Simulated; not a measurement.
# C (Fd-3m):V_C-V_C, thermodynamic levels from a 128-atom cell

Aim: at which Fermi levels does V_C-V_C in C (Fd-3m) change its charge? The model is a cell of 128 host atoms with 2 C taken out.

Main program and level: unnamed code; place-levels on PBEsol runs: charge-transition levels and formation energies with image-charge correction and potential alignment at the atomic sites; PAW set soft_1.

**Measured values to reproduce.**

For C, diamond (bulk crystal), “Enhanced Electron Emission Performance and Air‐Surface Stability in ScO‐Terminated Diamond for Thermionic Energy Converters” (2024, pmc:11600692) quotes earlier work: band gap (experimental band gap used as input) 5.47 eV [Literature experimental gap used as input, no source or temperature given; indirect gap …].

Most raw output is cut from this account.

## (1) Set-up

The cell holds 126 atoms: 126 C. Its edges and angles: a = 10.052 Å, b = 10.052 Å, c = 10.052 Å, α = 60.0°, β = 60.0°, γ = 60.0°. It derives from C (space group Fd-3m). Nearest the centre at fractional (0.406, 0.531, 0.531): C54 at 1.94 Å, C53 at 1.94 Å, C84 at 1.94 Å, C83 at 1.94 Å, C77 at 1.94 Å, C60 at 1.94 Å, C76 at 2.63 Å, C55 at 2.63 Å.

Known beforehand: the electronic dielectric constant, 5.87, and the static one, 5.87, from a response run on this crystal (DFPT, PBEsol) at that run's own cell.

The cell's shortest repeat is 10.1 Å.

## (2) What was run first

A transition level is the Fermi level at which two charge states cost the same, so each charge needs its own total energy, at its own relaxed structure.

Random displacements of about 0.05 Å break the site symmetry at the start, so that the relaxation can reach a distorted minimum if there is one. Forces are taken at one point at (¼, ¼, ¼). The cell holds 2 electrons more than the neutral one, with a uniform background that keeps it neutral on the whole.

The sampling was tested on the host first: at the k-points planned (1x1x1 shifted 0.25 0.25 0.25) its energy lies 0.034 eV an atom from the dense-mesh value, so the final energies take a denser sampling.

One state's input; the others differ in charge, spin, start and seed, and in occupations where the table says so.

Input file qm2.relax/input.yaml:

```yaml
crystal:
  lattice:
    - [0.0, 7.10752372, 7.10752372]
    - [7.10752372, 0.0, 7.10752372]
    - [7.10752372, 7.10752372, 0.0]
  atoms:
    - { symbol: C, position: [0.0, 0.0, 0.0] }
    - { symbol: C, position: [0.0625, 0.0625, 0.0625] }
[... 43 atom lines left out ...]
    - { symbol: C, position: [0.3125, 0.3125, 0.5625] }
[... 1 atom line left out ...]
    - { symbol: C, position: [0.3125, 0.3125, 0.8125] }
[... 3 atom lines left out ...]
    - { symbol: C, position: [0.3125, 0.5625, 0.3125] }
    - { symbol: C, position: [0.25, 0.5, 0.5] }
    - { symbol: C, position: [0.25, 0.5, 0.75] }
    - { symbol: C, position: [0.3125, 0.5625, 0.8125] }
[... 3 atom lines left out ...]
    - { symbol: C, position: [0.3125, 0.8125, 0.3125] }
    - { symbol: C, position: [0.25, 0.75, 0.5] }
    - { symbol: C, position: [0.3125, 0.8125, 0.5625] }
[... 14 atom lines left out ...]
    - { symbol: C, position: [0.5, 0.25, 0.5] }
    - { symbol: C, position: [0.5625, 0.3125, 0.5625] }
    - { symbol: C, position: [0.5, 0.25, 0.75] }
    - { symbol: C, position: [0.5625, 0.3125, 0.8125] }
[... 2 atom lines left out ...]
    - { symbol: C, position: [0.5, 0.5, 0.25] }
    - { symbol: C, position: [0.5625, 0.5625, 0.3125] }
    - { symbol: C, position: [0.5625, 0.5625, 0.5625] }
    - { symbol: C, position: [0.5, 0.5, 0.75] }
[... 3 atom lines left out ...]
    - { symbol: C, position: [0.5, 0.75, 0.25] }
    - { symbol: C, position: [0.5625, 0.8125, 0.3125] }
    - { symbol: C, position: [0.5, 0.75, 0.5] }
[... 34 atom lines left out ...]
    - { symbol: C, position: [0.8125, 0.8125, 0.8125] }
  host:
    repeats: [4, 4, 4]
    atoms:
      - { symbol: C, position: [0.0, 0.0, 0.0] }
      - { symbol: C, position: [0.25, 0.25, 0.25] }
total_charge: -2
basis:
  ecutwfc: 420
  xc_grid: 2
hamiltonian:
  xc: pbesol
  pseudopotentials: { kind: paw, paw: { folder: soft_1 }, xc_functional: pbe }
kpoints:
  mp_grid: { grid: [1, 1, 1], shift: [0.25, 0.25, 0.25] }
scf:
  occupations: { method: fixed }
  max_iter: 100
output:
  forces: true
  charged_corrections:
    epsilon: 5.87
    static_epsilon: 5.87
    defect_position: [0.40625, 0.53125, 0.53125]
relax:
  f_tol: 0.02
  max_steps: 80
  random_displacement: { amplitude: 0.05, seed: 6577 }
checkpoint:
  write: "../qm2.relax.run"
  compress: false
  write_wavefunctions: true
  write_every: 100000
```

Command:

```bash
$ dft run input.yaml --threads 4 --pin off --max-ram 15073MiB --backend cpu --events-out ev --progress --plain --runs-dir out
```

Defect states can disperse in a cell of this size, so the energy is taken again at a 2×2×2 shifted mesh, on the relaxed structure.

The run of this state that the levels use, under PBEsol:

Input file qm2.point/input.yaml:

```yaml
crystal:
  checkpoint: "../qm2.relax.run"
  host: checkpoint
total_charge: -2
basis:
  ecutwfc: 420
  xc_grid: 2
hamiltonian:
  xc: pbesol
  pseudopotentials: { kind: paw, paw: { folder: soft_1 }, xc_functional: pbe }
kpoints:
  mp_grid: { grid: [2, 2, 2], shift: [0.5, 0.5, 0.5] }
scf:
  occupations: { method: fermi_dirac, width: 0.01 }
  max_iter: 100
output:
  forces: true
  eigenvalues: true
  charged_corrections:
    epsilon: 5.87
    static_epsilon: 5.87
    defect_position: [0.40625, 0.53125, 0.53125]
  eigenstates: { localisation: true }
  populations: true
checkpoint:
  read: "../qm2.relax.run"
  write: "../qm2.point.run"
  compress: false
  write_wavefunctions: false
  write_every: 100000
```

Relaxations under PBEsol at one point at (¼, ¼, ¼); times on 4 threads of Arm Neoverse V2, shared host:

| charge | moment (μB) | occupations | outcome | steps | largest displacement against the far atoms (Å) | time |
| --- | --- | --- | --- | --- | --- | --- |
| −2 | 0 | fixed | converged | 5 | 0.08 | 68 s |
| −2 | 2 | fixed | converged | 8 | 0.10 | 6.9 min |
| −1 | 1 | fixed | converged | 7 | 0.10 | 4.2 min |
| 0 | 0 | fixed | converged | 14 | 0.11 | 3.6 min |
| 0 | 2 | fixed | converged | 6 | 0.09 | 3.3 min |
| +1 | 1 | fixed | converged | 6 | 0.12 | 3.7 min |
| +2 | 0 | fixed | converged | 7 | 0.12 | 76 s |
| +2 | 2 | fixed | converged | 7 | 0.12 | 4.1 min |

Single points under PBEsol at a 2×2×2 shifted mesh; times on 4 threads of Arm Neoverse V2, shared host:

| charge | moment (μB) | occupations | outcome | time |
| --- | --- | --- | --- | --- |
| −2 | 0 | fermi-dirac | converged | 1.7 min |
| −2 | 2 | fermi-dirac | converged | 30 min |
| −1 | 1 | fermi-dirac | converged | 4.3 min |
| 0 | 0 | fermi-dirac | converged | 1.7 min |
| 0 | 2 | fermi-dirac | converged | 3.9 min |
| +1 | 1 | fermi-dirac | converged | 4 min |
| +2 | 0 | fermi-dirac | converged | 87 s |
| +2 | 2 | fermi-dirac | converged | 3.7 min |

Distances (Å) from the ideal centre to the nearest atoms after relaxation with PBEsol:

| charge | moment (μB) | 1. | 2. | 3. | 4. | 5. | 6. |
| --- | --- | --- | --- | --- | --- | --- | --- |
| −2 | 0 | C 1.99 | C 1.99 | C 2.00 | C 2.00 | C 2.00 | C 2.01 |
| −2 | 2 | C 1.99 | C 1.99 | C 2.00 | C 2.00 | C 2.03 | C 2.03 |
| −1 | 1 | C 2.00 | C 2.00 | C 2.00 | C 2.01 | C 2.02 | C 2.03 |
| 0 | 0 | C 1.99 | C 2.00 | C 2.02 | C 2.03 | C 2.03 | C 2.03 |
| 0 | 2 | C 2.02 | C 2.02 | C 2.02 | C 2.02 | C 2.02 | C 2.03 |
| +1 | 1 | C 2.02 | C 2.03 | C 2.03 | C 2.03 | C 2.05 | C 2.05 |
| +2 | 0 | C 2.05 | C 2.05 | C 2.05 | C 2.05 | C 2.05 | C 2.06 |
| +2 | 2 | C 2.03 | C 2.03 | C 2.03 | C 2.03 | C 2.04 | C 2.05 |

## (3) place-levels, PBEsol

A charged cell interacts with its images and the background, and its potential has another zero than the host's. place-levels removes the first by a point-charge model, screened by the static dielectric constant since the ions have relaxed around the charge, and the second by comparing potentials at atoms far from the defect.

The host is a run of the defect-free crystal in the same cutoffs, grids and k-points, so that basis and sampling errors cancel in part in the differences. The host is run in a cell of 2 atoms on a matching mesh. Its band edges are searched through the zone by a band path, so the gap is smaller than, or equal to, that on the mesh. Chemical potentials are energies per atom of C (diamond), run with the same functional and cutoff. Carbon is taken as diamond, which semilocal functionals can put about 0.1 eV an atom over graphite.

Input file levels.point.yaml:

```yaml
host:
  run: host.point.run
states: [qm2.point.run, qm2_M2.point.run, qm1_M1.point.run, q0.point.run, q0_M2.point.run, qp1_M1.point.run, qp2.point.run, qp2_M2.point.run]
geometry_from:
  qm2.point.run: qm2.relax.run
  qm2_M2.point.run: qm2_M2.relax.run
  qm1_M1.point.run: qm1_M1.relax.run
  q0.point.run: q0.relax.run
  q0_M2.point.run: q0_M2.relax.run
  qp1_M1.point.run: qp1_M1.relax.run
  qp2.point.run: qp2.relax.run
  qp2_M2.point.run: qp2_M2.relax.run
  host.point.run: host.relax.run
chemical_potentials:
  C:
    energy: -246.668769
    dataset: "<sha256 of the dataset>"
epsilon: 5.87
static_epsilon: 5.87
vertical:
  - { from: qm2.point.run, to: qm2.point_neutral.run }
  - { from: qm2_M2.point.run, to: qm2_M2.point_neutral.run }
  - { from: qm1_M1.point.run, to: qm1_M1.point_neutral.run }
  - { from: qp1_M1.point.run, to: qp1_M1.point_neutral.run }
  - { from: qp2.point.run, to: qp2.point_neutral.run }
  - { from: qp2_M2.point.run, to: qp2_M2.point_neutral.run }
```

Command:

```bash
$ dft place-levels levels.point.yaml -- --threads 4 --pin off --max-ram 15073MiB
```

It took 1.1 s on 4 threads of Arm Neoverse V2, shared host.

Levels between the charges placed, in eV above the valence top:

|  | gap (eV) | (+2/+1) | (+1/0) | (0/−1) | (−1/−2) |
| --- | --- | --- | --- | --- | --- |
| PBEsol | 4.02 | 0.00 | 0.68 | 1.83 | 2.98 |

Corrections by state:

| charge | moment (μB) | image terms and alignment (eV) | band filling (eV) | ε used | over the lowest of its charge, as the program ranks them, band filling apart (eV) |
| --- | --- | --- | --- | --- | --- |
| +2 | 0.0 | 0.581 | -0.273 | 5.87 | 0.000 |
| +1 | 1.0 | -0.035 | - | 5.87 | 0.000 |
| 0 | 2.0 | 0.000 | - | - | 0.000 |
| −1 | 1.0 | 0.711 | - | 5.87 | 0.000 |
| −2 | 0.0 | 2.123 | - | 5.87 | 0.000 |
| +2 | 2.0 | 0.459 | - | 5.87 | 0.960 |
| 0 | 0.0 | 0.000 | - | - | 0.139 |
| −2 | 2.0 | 2.113 | - | 5.87 | 0.113 |

The charged structures listed were also run neutral, and place-levels reads from each pair, by the potential or the spins, how wide the charge is by which they differ; that can be the carrier of either run.

| charge | rms radius (Å) | spread where it is widest against the cell (Å) | wide from (Å) | reading |
| --- | --- | --- | --- | --- |
| +2 | 2.7 | 1.64 | 1.42 | wide |
| +1 | 2.6 | 1.56 | 1.42 | wide |
| −1 | 2.5 | 1.55 | 1.42 | wide |
| −2 | 2.5 | 1.47 | 1.42 | wide |

The neutral runs of these pairs need not share the spin of the lowest neutral state, and very wide values only mean spread over the cell.

From the program's caveats on the states, each cut to its opening words:

- charge +2, +1 (1 μB), −1 (1 μB), −2 (2 μB): it parts from the run at its places by a charge that spreads by about 1.6 Å along one vector (1.4 Å or more is wide), by its potential at epsilon 5.87, taken [...]
- charge +2: a band-filling correction moves a carrier to the host's band edge, which changes its energy by -0.273 eV
- charge −1 (1 μB): its moments are held at its close (magnetization.spin_locking), by a field of 0.043 eV a Bohr magneton, and its energy and levels are of the state that this [...]
- charge −2: it parts from the run at its places by a charge that spreads by about 1.5 Å along one vector (1.4 Å or more is wide), by its potential at epsilon 5.87, taken [...]
- charge +2 (2 μB): it parts from the run at its places by a charge that spreads by about 2 Å along one vector (1.4 Å or more is wide), by its potential at epsilon 5.87, taken for [...]
- charge +2 (2 μB): its moments are held at its close (magnetization.spin_locking), by a field of 0.567 eV a Bohr magneton, and its energy and levels are of the state that this [...]

Chemical potentials of the elements' reference phases, run alike. Formation energies (elemental references), with the Fermi level at the valence top and at the conduction bottom (gap 4.02 eV):

| charge | at valence top (eV) | at conduction bottom (eV) | correction included (eV) |
| --- | --- | --- | --- |
| +2 | 8.67 | 16.71 | 0.31 |
| +1 | 8.67 | 12.69 | -0.03 |
| 0 | 9.35 | 9.35 | 0.00 |
| −1 | 11.18 | 7.16 | 0.71 |
| −2 | 14.16 | 6.12 | 2.12 |

(Fermi level (eV), lowest formation energy (eV)): (0.00, 8.67), (0.37, 9.03), (0.73, 9.35), (1.10, 9.35), (1.46, 9.35), (1.83, 9.35), (2.19, 8.98), (2.56, 8.62), (2.92, 8.25), (3.29, 7.58), (3.65, 6.85), (4.02, 6.12)

## (4) Effect of the sampling

The relaxations' own energies give the levels at their sampling, for comparison.

Input file levels.relax_mesh.yaml:

```yaml
host:
  run: host.relax.run
states: [qm2.relax.run, qm2_M2.relax.run, qm1_M1.relax.run, q0.relax.run, q0_M2.relax.run, qp1_M1.relax.run, qp2.relax.run, qp2_M2.relax.run]
chemical_potentials:
  C:
    energy: -246.668769
    dataset: "<sha256 of the dataset>"
```

Command:

```bash
$ dft place-levels levels.relax_mesh.yaml -- --threads 4 --pin off --max-ram 15073MiB
```

Run time: 0.34 s. Hardware: 4 threads.

Levels between neighbouring charges, in eV above the valence top:

|  | gap (eV) | (+2/+1) | (+1/0) | (0/−1) | (−1/−2) |
| --- | --- | --- | --- | --- | --- |
| one point at (¼, ¼, ¼) | 4.01 | -0.03 | 0.70 | 1.84 | 2.93 |
| a 2×2×2 shifted mesh | 4.02 | 0.00 | 0.68 | 1.83 | 2.98 |

Going from one point at (¼, ¼, ¼) to a 2×2×2 shifted mesh moves the levels that carry no band-filling term by up to 0.05 eV and formation energies against the elements by up to 0.86 eV; band-filling terms, which differ between samplings, are in these energies.

## (5) Summary of results

| Quantity | Value |
| --- | --- |
| gap of the host | 4.02 eV (PBEsol) |
| level (plus 2/plus 1) | 0.00 eV above the valence top (-0.27 eV above the valence top without the band-filling term) |
| level (plus 1/0) | 0.68 eV above the valence top |
| level (0/minus 1) | 1.83 eV above the valence top |
| level (minus 1/minus 2) | 2.98 eV above the valence top |
| lowest of the charges placed, just above the valence top (0.02 eV) | +1 |
| lowest of the charges placed, just below the conduction bottom (0.02 eV) | −2 |
| lowest formation energy at mid-gap of the charges run, elemental references | 9.17 eV |

Of the charges placed (−2, −1, 0, +1 and +2), the lowest changes at 0.68 eV (+1/0), 1.83 eV (0/−1) and 2.98 eV (−1/−2) above the valence top, in a gap of 4.02 eV. (−1/−2) lies nearer to a band edge than the share of the finite-size correction in it (1.41 eV), and that correction holds for a localised charge alone. Charges below −2 were not placed, so these runs say nothing of levels that involve them. States placed: +2 at 0 μB and 2 μB; +1 at 1 μB; 0 at 2 μB and 0 μB; −1 at 1 μB; −2 at 0 μB and 2 μB. Other spin states or structures, where not listed, weren't placed. The program finds carriers beyond a band edge of the host and adds a band-filling term at charge +2 (-0.27 eV); steps to such a charge show no bound level, and a defect level inside a band would be read the same way. Corrections reach 2.1 eV, so the cell is small for these charges and their levels are rough. Going from one point at (¼, ¼, ¼) to a 2×2×2 shifted mesh moves the levels that carry no band-filling term by up to 0.05 eV and formation energies against the elements by up to 0.86 eV; band-filling terms, which differ between samplings, are in these energies. Keep in mind: PBEsol makes the gap too small and tends to spread out bound carriers; force components of up to 0.61 eV/Å remain in a run at the final settings.

Comparison with the measured values:

```
                             quantity  measured           PBEsol
band gap (least gap of the host) (eV)      5.47  4.02 (-1.45 eV)
```

Measured values from pmc:11600692 (2024).

Verdict: The band gap is off by -1.45 eV: a clear miss. Local and semilocal functionals usually give gaps below the measured ones. Zero-point and thermal motion shift the measured gap.

[Logs are printed without paths, hosts, clocks, repeated set-up lines and the standing remarks that a program may print on its own settings, such as how far it seeks lower states.]

[Hosts, paths, dates, database ids (printed as entryN), source tags and the programs' standing remarks are cut or masked in the printed files.]

[Where a table of states has a column of steps, it counts the stored structures, which are thinned; the runs took as many ionic steps or more.]

[A defect's name tells the site on which it was built; relaxed atoms can leave that site.]

[For some hosts the program warned that the k-mesh of the response run may be too coarse for force constants and the static dielectric constant; such warnings are not shown here.]
